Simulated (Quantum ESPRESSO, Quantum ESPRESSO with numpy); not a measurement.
# GaN: gap against V/V0, fitted and tested on a withheld row

The database entry behind the starting cell differs from later determinations by our own check (about 0.3 % short, ideal inner coordinate), so it need not match the best structure at ambient conditions.

System: GaN, 2 Ga and 2 N in the cell, space group P6_3mc. Cell as run: a = 3.219, b = 3.219, c = 5.244 Å, angles 90.0, 90.0, 120.0°, 4 atoms. From the study “GaN: band edges against volume”.

Method: DFT PBE, scalar-relativistic, plane waves, PseudoDojo norm-conserving pseudopotentials, table sr-pbe-0.4.1-standard (Quantum ESPRESSO 7.5). Settings shared by all rows: cutoff 84 Ry, 9×9×4 k-mesh. A parabola through the 5 volumes nearest rest with the conduction minimum at Γ gives dE_g/dlnV = -6.77 eV at V/V0 = 1, and the pressures give a bulk modulus of 173 GPa there, so the gap moves by 39 meV/GPa. Semilocal functionals usually give gaps that are too small, and light masses that are too light along with them. Spin–orbit coupling is left out, which can shift and split bands of the heavier elements.

The table, with one value held back:

```csv
V/V0,gap (eV)
0.88,2.609
0.91,2.383
0.94,2.162
0.96,2.020
0.98,?
1,1.744
1.02,1.609
1.04,1.478
1.06,1.351
```

Q: What gap should the row at V/V0 = 0.98 hold? Fit a suitable law to the other rows.

**Law.** While the same band edges bound the gap, it moves smoothly with the deformation; a parabola in u = ln(V/0.98) holds the slope and its change. In symbols, E_g = c0 + c1 u + c2 u², with gap in eV.

**Fit.** Least squares on 8 rows gives c0 = 1.88024, c1 = -6.76399 and c2 = 0.10987.

```csv
V/V0,u,computed,fit,computed − fit
0.88,-0.10763,2.609,2.6095,-0.0005
0.91,-0.074108,2.383,2.3821,0.0009
0.94,-0.041673,2.162,2.1623,-0.0003
0.96,-0.020619,2.020,2.0198,0.0002
1,0.020203,1.744,1.7436,0.0004
1.02,0.040005,1.609,1.6098,-0.0008
1.04,0.059423,1.478,1.4787,-0.0007
1.06,0.078472,1.351,1.3501,0.0009
```

The slope at u = 0 is -6.76 eV per unit of ln V, the volume deformation potential of the gap.

**Prediction.** At V/V0 = 0.98, u = 0, so the law predicts 1.8802 eV. The computed value is 1.881 eV, 0.0008 above the prediction (under 0.1 % of it). The row lies between fitted rows, so this is an interpolation. The miss is about equal to the rms residual of the fit, 0.0006.

Measured cost of this study's runs, whether or not they are used above (Quantum ESPRESSO's pw.x, PBE, GaN, 4 atoms, cutoff 84 Ry), all on 8 MPI ranks of Arm Neoverse V2, shared host:

| run | k-mesh | dense mesh | runs | wall time |
| --- | --- | --- | --- | --- |
| SCF | 6×6×4 | – | 1 | 4.7 s |
| cell relaxation | 9×9×4 | – | 10 | 18 to 46 s each |
| SCF | 9×9×4 | – | 1 | 11 s |
| states at fixed density | 18×18×8 | 18×18×8 | 9 | 18 s to 2.1 min each |
| bands at fixed density | – | – | 18 | 8.3 to 13 s each |

Each time is that of one step. Some steps read the files of earlier runs, which need not all be listed here.

[Launcher and loader lines and one remark on files are left out of these logs.]

[Logs are printed without paths, hosts, clocks, repeated set-up lines and the standing remarks that a program may print on its own settings, such as how far it seeks lower states.]

[Hosts, paths, dates, database ids (printed as entryN), source tags and the programs' standing remarks are cut or masked in the printed files.]
